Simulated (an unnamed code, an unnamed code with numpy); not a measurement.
Entries from a set of simulations; values are calculated unless marked as measured.

```
! title: Band extrema and thermoelectric coefficients of GaP
! method: DFT LDA, scalar-relativistic, plane waves, PAW
! program: the unnamed code and the unnamed code with numpy post-processing
! settings of one run: cutoff 420 eV, 8×8×8 k-mesh, Gaussian occupations, smearing width 0.01 eV, PAW set soft 2
! cost: 6 runs, 7.5 s in all on 4 threads of Arm Neoverse V2, shared host (the runs of this entry)
! notes: The valence top is 3-fold degenerate, so holes have several branches whose masses depend on direction. Spin–orbit coupling, left out here, would split a branch off, which lowers the hole density of states and the p-type Seebeck coefficient. At 300 K and 1e18 cm⁻³ the holes give a Lorenz number of 2.22e-8 V²/K², against 1.86e-8 for one parabolic band: non-parabolic or further bands raise it, and so does an edge that the interpolation resolves poorly, so the value is rough. Semilocal functionals usually give gaps that are too small, and light masses that are too light along with them. Spin–orbit coupling is left out, which can shift and split bands of the heavier elements. [rest of the remark cut]
! gap: 1.438 eV, indirect
! valence-band maximum: Γ
! conduction-band minimum: Γ–X at 0.85
! electron masses (mₑ): 0.224, 0.224, 1.06
! electron valleys: 6
! hole masses along [100], from the top branch down (mₑ): 0.316, 0.316, 0.0933
! hole masses along [111], from the top branch down (mₑ): 0.848, 0.848, 0.0716
! Seebeck coefficient at 300 K, n-type 1e19 cm⁻³ (x, y, z): -346, -346, -346 µV/K
! Seebeck coefficient at 300 K, p-type 1e19 cm⁻³ (x, y, z): 350, 350, 350 µV/K
CELL_PARAMETERS angstrom
0.00000 2.72525 2.72525
2.72525 0.00000 2.72525
2.72525 2.72525 0.00000
ATOMIC_POSITIONS crystal
Ga 0.00000 0.00000 0.00000
P 0.75000 0.75000 0.75000
```

[Launcher and loader lines and one remark on files are left out of these logs.]

[Logs are printed without paths, hosts, clocks, repeated set-up lines and the standing remarks that a program may print on its own settings, such as how far it seeks lower states.]

[Hosts, paths, dates, database ids (printed as entryN), source tags and the programs' standing remarks are cut or masked in the printed files.]
